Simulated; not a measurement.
# H_i (bond centre, by O) (−1) in a 72-atom cell of ZnO (P6_3mc), part 2 of 2

Aim: the structure, spin and electronic states of H_i (bond centre, by O) in ZnO (P6_3mc) with charge −1. The model is a cell of 72 host atoms with 1 H put in.

Plane-wave PAW DFT, r2SCAN; relaxation and single points of a defect supercell at fixed charge in a uniform background.

So far: The starting structure; Relaxation, r2SCAN.

### 3. Single point

Level of this step: plane-wave PAW DFT, r2SCAN; single point of a charged defect supercell on the structure relaxed with r2SCAN; PAW set soft_1.

Defect states can disperse in a cell of this size, so the energy is taken again at a 2×2×2 shifted mesh, on the relaxed structure. This run also reports how far each state near the gap is spread.

The sampling is now a 2×2×2 shifted mesh.

Input file qm1.point/input.yaml:

```yaml
crystal:
  checkpoint: "../qm1.relax.run"
  host: checkpoint
total_charge: -1
basis:
  ecutwfc: 500
  xc_grid: 2
hamiltonian:
  xc: r2scan
  pseudopotentials: { kind: paw, paw: { folder: soft_1 } }
kpoints:
  mp_grid: { grid: [2, 2, 2], shift: [0.5, 0.5, 0.5] }
scf:
  occupations: { method: fermi_dirac, width: 0.01 }
  max_iter: 60
output:
  forces: true
  eigenvalues: true
  charged_corrections:
    epsilon: [5.3, 5.3, 5.34]
    static_epsilon: [10.07, 10.07, 10.93]
    defect_position: [0.5, 0.333333, 0.470078]
  eigenstates: { localisation: true }
  populations: true
  band_densities: [{ bands: [v1, v1] }, { bands: [c1, c1] }]
  write_density: true
  write_potential: true
  volumetric_format: npy
checkpoint:
  read: "../qm1.relax.run"
  write: "../qm1.point.run"
  compress: false
  write_wavefunctions: false
  write_every: 100000
```

The run is started by

```console
$ dft run input.yaml --threads 8 --pin off --max-ram 15073MiB --backend cpu --events-out ev --progress --plain --runs-dir out
```

Numbers of over 12 decimals in the logs are rounded to 6 here.

What it wrote:

```text
[...]
crystal.checkpoint: the structure is that of <dir>, a `relax` run, at its step 11: its result, under r2scan at a charge of -1 e; 73 atoms read, 0 with a starting moment; crystal.structure_sha256 for this input is
[...]
Crystal: 73 atoms, lattice volume = 850.248 Å³
Basis set: ecut = 500 eV, 21561 PW (Γ), exchange–correlation on 144×144×160 points (8 copies of the dense FFT grid, shifted against one another)
Bands: 398, of which v1, the nominal top of the filled ones, is band 325 counted from 1 (324 counted from 0)
Symmetry: 1 space group operations
[...]
k-points: 4 of 8 (time reversal used)
[...]
Stability of the state it starts from, as read at its close in the unpolarized treatment: not read negative (Ritz values of 1 − χ₀K, real part plus size of imaginary part, from 1.1 to 1.1, by its mixing steps under no symmetry)
[...]
SCF iter   7: F=-140222.760736 eV  HF=-140222.760736 eV  |F-HF|=2.47e-8  |Δ(HF+E_count)|=   1.31e-9  Δρ=3.63e-6  dr2=7.90e-8  dr2_τ=5.55e-9  ethr=1.54e-11  ⟨swp⟩=12.2  Hψ=14578  notcnv=0
SCF 1 converged in 7 iterations: F = -140222.760736 eV  dr2 = 7.90e-8
[...]
SCF converged after 7 iterations
Free energy (F): -140222.760736 eV
[...]
Internal energy: -140222.760736 eV  (E = F + TS)
E sigma→0 (E₀):  -140222.760736 eV
Fermi energy:    9.843499 eV
[...]
--- Forces (eV/Å), atoms counted from 1 ---
  atom   1  Zn    -0.01722167    -0.00514385    -0.01985375
  atom   2  Zn     0.00175149    -0.00385534     0.00471817
  atom   3  O      0.03830866     0.01439944     0.01776162
  [... 23 atoms left out ...]
  atom  27  O     -0.06464427    -0.00258272     0.01502134
  atom  28  O      0.00507080    -0.01307336     0.02030193
  [... 1 atom left out ...]
  atom  30  Zn     0.02500301    -0.00284665     0.01211197
  [... 1 atom left out ...]
  atom  32  O      0.01576166    -0.01928005    -0.04222638
  atom  33  Zn    -0.00209378     0.02099958    -0.01392503
  [... 1 atom left out ...]
  atom  35  O     -0.03109595    -0.06325103     0.01640434
  [... 2 atoms left out ...]
  atom  38  Zn     0.00276522     0.01468622     0.00831927
  [... 23 atoms left out ...]
  atom  62  Zn     0.01001664    -0.00150668     0.00776416
  [... 10 atoms left out ...]
  atom  73  H      0.00842662     0.05887598    -0.02637925
  max |Σ_I F_I| component: 2.64e-3 eV/Å
[...]
F Makov-Payne    = n/a  (the rows are of the electrons' constant alone; dft place-levels tells what screens the charge)
[...]
--- Band table (eV) ---
[...]
[... further k-points left out ...]
--- Löwdin populations: 73 sites ---
  site symbol       q [e]
     0     Zn     10.5473
     1     Zn     10.5438
     2      O      7.3115
  [... 23 atoms left out ...]
    26      O      7.3111
    27      O      7.3258
  [... 1 atom left out ...]
    29     Zn     10.6313
  [... 1 atom left out ...]
    31      O      7.3164
    32     Zn     10.5444
  [... 1 atom left out ...]
    34      O      7.0250
  [... 2 atoms left out ...]
    37     Zn     10.5495
  [... 23 atoms left out ...]
    61     Zn     10.5473
  [... 10 atoms left out ...]
    72      H      0.6970
  spilling = 0.009298 (of n_electrons = 650.000000)
--- Band densities, each state counted as filled ---
  window                                       electrons  max residual (eV)  cut levels
  bands: [v1, v1]                               2.000000             2.0e-9           0
  bands: [c1, c1]                               2.000000             3.8e-4           0
```

It took 2.2 min on 8 threads of Arm Neoverse V1, shared host; peak memory 7.6 GiB; 17 min of CPU time.

Reading the cycles: dr2 is the Hartree energy of the density residual (eV), the measure of convergence; HF is the Harris–Foulkes estimate of the energy, which meets the free energy F at convergence.

Under r2SCAN at a 2×2×2 shifted mesh the largest force component on this structure is 0.06 eV/Å.

From eigenstates.tsv, first k-point; energies on the run's zero. The participation number counts the atoms that a state is spread over, of 73; bands count from 0.

```tsv
spin	band	energy (eV)	occupation	participation	largest share on	share
both	319	6.534	2.00	49.4	O44	0.03
both	320	6.542	2.00	52.4	O44	0.04
both	321	6.549	2.00	54.8	O31	0.04
both	322	6.679	2.00	57.9	O51	0.03
both	323	6.760	2.00	54.7	O23	0.03
both	324	9.466	2.00	69.4	Zn30	0.03
both	325	10.259	0.00	51.1	Zn30	0.06
both	326	10.415	0.00	59.8	Zn45	0.03
both	327	10.628	0.00	68.4	H73	0.02
both	328	11.227	0.00	55.4	Zn30	0.03
both	329	11.342	0.00	58.8	O55	0.03
```

Under r2SCAN at the first k-point of a 2×2×2 shifted mesh, the highest filled state is spread over 69 of 73 atoms, and the lowest empty one, 0.79 eV above it, is spread over 51 of 73 atoms.

Valence electrons by atom (Löwdin), nearest atoms first, with the excess over far atoms of the same element, which can also hold differences between inequivalent host sites (the log counts sites from 0):

```tsv
atom	distance from the centre (Å)	electrons	excess
H73	0.37	0.697	-
O35	1.23	7.025	-0.302
Zn30	1.71	10.631	0.085
O3	2.52	7.312	-0.016
O27	2.53	7.311	-0.016
Zn38	2.57	10.550	0.003
Zn62	2.59	10.547	0.001
O32	2.60	7.316	-0.011
```

Smooth density of the highest filled band in the ab plane at fractional z = 0.470, through the centre, with atoms of O and Zn and H within 0.45 Å of it.

Ten steps, logarithmic in the rise over the least value, from '_' (0.05 × 1e-2 Å⁻³) to '@' (4.12 × 1e-2 Å⁻³), each cell a mean:
```
------::..--==========--::..--====--------....::------
------::::====------==--::::--==--::::--::::::----::::
..::----::--....__::------::::..____....::--::....____
__..::::..::++**--__::::::....==++::__..::::__..==++::
..----::::##@@%%==..----..::**%%##--..----..::**%%##--
------..++%%%%**..--==--__++%%%%++..::--::..++%%%%++__
----::..==**==..::----::__==**==..::----....==**==..::
----::......::--------::__......::----::::........::--
------::..------------::....--------------::..::------
------::::------::::--::::::----::::::------::::--::::
..::----::::....__..::----::::..____..::::--::......__
__::::::..::++++--__::::::__..====::__..::::..::++++--
..----::..**%%##--..----::..++##**....----::::**%%##--
::----..==%%%%**..--==--__::**##--__------__++%%%%++..
----::__==**++::::--==--..__::....------::__++**++..::
----::__......::--==================----::__......::--
------::..--------====++++**++++==--------::..::------
::----::::--==--::--==++****++==--::------::::----::::
..::----::--..____::==++++++--..____::::----::::..____
__::::::::..++**--..======--::++++::..::::::..::==++--
..--==--::**@@%%==--++++==--%%@@##--::----::::**%%##--
--==--::==%%@@##::++**++::##@@@@++::--==--..++%%%%**..
------::==##**::==++++--..**##++::--==--::..==**==..::
------........--++++==--__....::--------::______..::--
```
Columns run along a (9.7 Å), rows up along b (9.7 Å). Atoms in or near the plane, at fractional coordinates: O at (0.22, 0.11), Zn at (0.11, 0.22), O at (0.22, 0.44), Zn at (0.11, 0.55), O at (0.22, 0.78), Zn at (0.10, 0.88), O at (0.56, 0.11), Zn at (0.44, 0.56), O at (0.56, 0.78), Zn at (0.45, 0.88), O at (0.89, 0.11), Zn at (0.78, 0.22), O at (0.89, 0.44), Zn at (0.79, 0.56) and more.

Smooth density of the lowest empty band in the ab plane at fractional z = 0.470, through the centre, with atoms of O and Zn and H within 0.45 Å of it.

Ten steps, logarithmic in the rise over the least value, from '_' (0.000 Å⁻³) to '@' (0.070 Å⁻³), each cell a mean:
```
------::::--====++++====::::::--::::......______..::::
------::::====----====--::::::::........__......::::::
::::::--::::......::::----....__________..::..........
__..::::..::++++::....::..__::--::______........--==::
..----::::##%%**::..::..__::++**==::__..::....==##**::
::----..==####==..::::..__--++**==....::::..--####++..
----::..--==--..::::::..__..--==::__..::....--++==..::
----::......::::::::....____........::::::........::--
------::..::::::::......____....::::::----::..::------
----::::..::::..............::::::::::----::::::--::::
::::::--......________::::..::::::..::::::--::::......
........__::==::______........--==::..::::::..::====::
..::....::++**++::__..::....++##**::..----::::**##**::
::::....--****++....::::..::**##==..------__==####--..
::..____..====::..::----::..--::::--==--::__--++--....
....______......::----====++++========--::............
......____..::::----==++******++====------::....::....
__........::::::::--++********==--------::::......____
____::--::::......--++****++==::....::::::--..________
__....::::..==++--::++++++----**++::::::::..__::==::__
__::::--::==@@%%==--****====%%@@**::::--::..::****++::
..----::--%%@@##--++**++::##@@%%--::----::..--****++..
::----::==##**--==++++==..++**--::----::..__..--==::..
::----::......--++++++--....::::--::::....________....
```
Columns run along a (9.7 Å), rows up along b (9.7 Å). Atoms in or near the plane, at fractional coordinates: O at (0.22, 0.11), Zn at (0.11, 0.22), O at (0.22, 0.44), Zn at (0.11, 0.55), O at (0.22, 0.78), Zn at (0.10, 0.88), O at (0.56, 0.11), Zn at (0.44, 0.56), O at (0.56, 0.78), Zn at (0.45, 0.88), O at (0.89, 0.11), Zn at (0.78, 0.22), O at (0.89, 0.44), Zn at (0.79, 0.56) and more.

Valence density in the ab plane at fractional z = 0.470, through the centre, with atoms of O and Zn and H within 0.45 Å of it. It is the smooth field of the valence electrons, not physical close to the nuclei.

Values in units of 1e0 e/Å³, 13 rows by 16 columns, each cell a mean:
```
0.1 1.0 1.7 0.4 0.1 0.1 0.4 1.8 0.9 0.2 0.1 0.2 2.1 1.8 0.3 0.1
0.8 7.9 4.1 0.6 0.7 0.5 3.5 8.4 1.1 0.7 0.5 1.4 7.9 2.1 0.6 0.6
0.6 1.1 0.9 3.4 2.5 0.6 1.0 0.9 2.1 3.3 0.9 0.5 0.7 1.5 3.6 1.3
0.1 0.2 1.1 2.2 0.7 0.1 0.1 0.6 1.9 1.2 0.2 0.1 0.3 1.6 1.7 0.3
0.1 0.4 0.9 0.4 0.1 0.1 0.3 1.0 0.6 0.2 0.1 0.1 0.6 1.0 0.3 0.1
0.4 5.8 5.7 0.5 0.3 0.4 3.3 6.5 0.8 0.5 0.4 0.6 6.1 3.5 0.4 0.3
0.7 2.4 1.1 2.1 2.0 0.7 1.4 1.0 1.2 2.4 0.9 0.7 1.6 1.1 2.6 1.4
0.2 0.2 1.1 3.3 1.4 0.2 0.1 0.3 1.4 1.2 0.2 0.1 0.3 2.0 3.1 0.7
0.1 0.2 0.6 0.6 0.2 0.0 0.1 0.3 0.5 0.1 0.0 0.1 0.3 0.7 0.4 0.1
0.3 3.0 4.3 0.5 0.2 0.1 0.1 0.2 0.2 0.1 0.1 0.5 4.8 2.4 0.3 0.2
0.7 4.4 2.2 1.1 1.2 0.5 0.9 0.7 0.7 1.4 0.7 1.4 5.0 1.2 1.5 1.1
0.3 0.3 1.1 4.0 2.0 0.6 1.0 0.8 3.0 3.4 0.7 0.3 0.4 1.9 4.1 1.2
0.1 0.2 0.9 1.1 0.4 0.2 0.2 0.5 1.2 0.6 0.1 0.1 0.3 1.0 0.8 0.2
```
Columns run along a (9.7 Å), rows up along b (9.7 Å). Atoms in or near the plane, at fractional coordinates: O at (0.22, 0.11), Zn at (0.11, 0.22), O at (0.22, 0.44), Zn at (0.11, 0.55), O at (0.22, 0.78), Zn at (0.10, 0.88), O at (0.56, 0.11), Zn at (0.44, 0.56), O at (0.56, 0.78), Zn at (0.45, 0.88), O at (0.89, 0.11), Zn at (0.78, 0.22), O at (0.89, 0.44), Zn at (0.79, 0.56) and more.

From the caveats of place-levels on the r2SCAN run of this state at a 2×2×2 shifted mesh, each cut to its opening words:

- charge −1: it parts from the run at its places by a charge that spreads by about 3.3 Å along one vector (1.5 Å or more is wide), by its potential at epsilon [5.3, 5.3, [...]
- charge −1: a band-filling correction moves a carrier to the host's band edge, which changes its energy by -1.835 eV
- charge −1: its alignment with the host at atomic sites is doubtful: the mean over the far sites moves by -0.0639 eV from their farther parts to their nearer, more than [...]

### 4. Results

* charge: −1
* total moment: none, the run has no spin polarisation
* energy gained in the first finished relaxation of this state as set up: 5.85 eV, from the start as set up
* largest displacement from the places given at the start: 0.73 Å
* neighbours of H73: O 0.97, Zn 2.01, Zn 2.35, Zn 2.51, Zn 2.52, O 2.63, O 2.65 Å
* highest filled state at the first k-point: spread over 69 of 73 atoms
* lowest empty state at the first k-point: 0.79 eV above it, spread over 51 of 73 atoms

At charge −1 the cell relaxes by 5.85 eV from its start (a figure that depends in part on that start) in its first finished relaxation; after the last one (r2SCAN) atoms stand up to 0.73 Å from the places given at the start; at the first k-point the highest filled state is spread over 69 of 73 atoms and the lowest empty one lies 0.79 eV above it. place-levels (r2SCAN) holds charge −1 at 0 μB (lowest) and 2 μB (0.99 eV over the lowest), and puts (0/−1) at 1.26 eV (with band filling) above the valence top, with a gap of 1.23 eV. The energy fell by 5.850 eV from the randomly displaced start; against the sites as typed, Zn30 ends farthest off, by 0.73 Å, once the mean shift is taken out. Against a neutral run at the same places, place-levels reads the difference in charge as wide (3.29 Å where it is widest against the cell, wide from 1.46 Å); the carrier so read can be that of either run. Under r2SCAN at a 2×2×2 shifted mesh, the place-levels run that reads this state adds a band-filling term of -1.83 eV, which it does where it finds carriers beyond a band edge of the host. Keep in mind: r2SCAN makes the gap too small and tends to spread out bound carriers.

[Logs are printed without paths, hosts, clocks, repeated set-up lines and the standing remarks that a program may print on its own settings, such as how far it seeks lower states.]

[Hosts, paths, dates, database ids (printed as entryN), source tags and the programs' standing remarks are cut or masked in the printed files.]

[A defect's name tells the site on which it was built; relaxed atoms can leave that site.]

[For some hosts the program warned that the k-mesh of the response run may be too coarse for force constants and the static dielectric constant; such warnings are not shown here.]
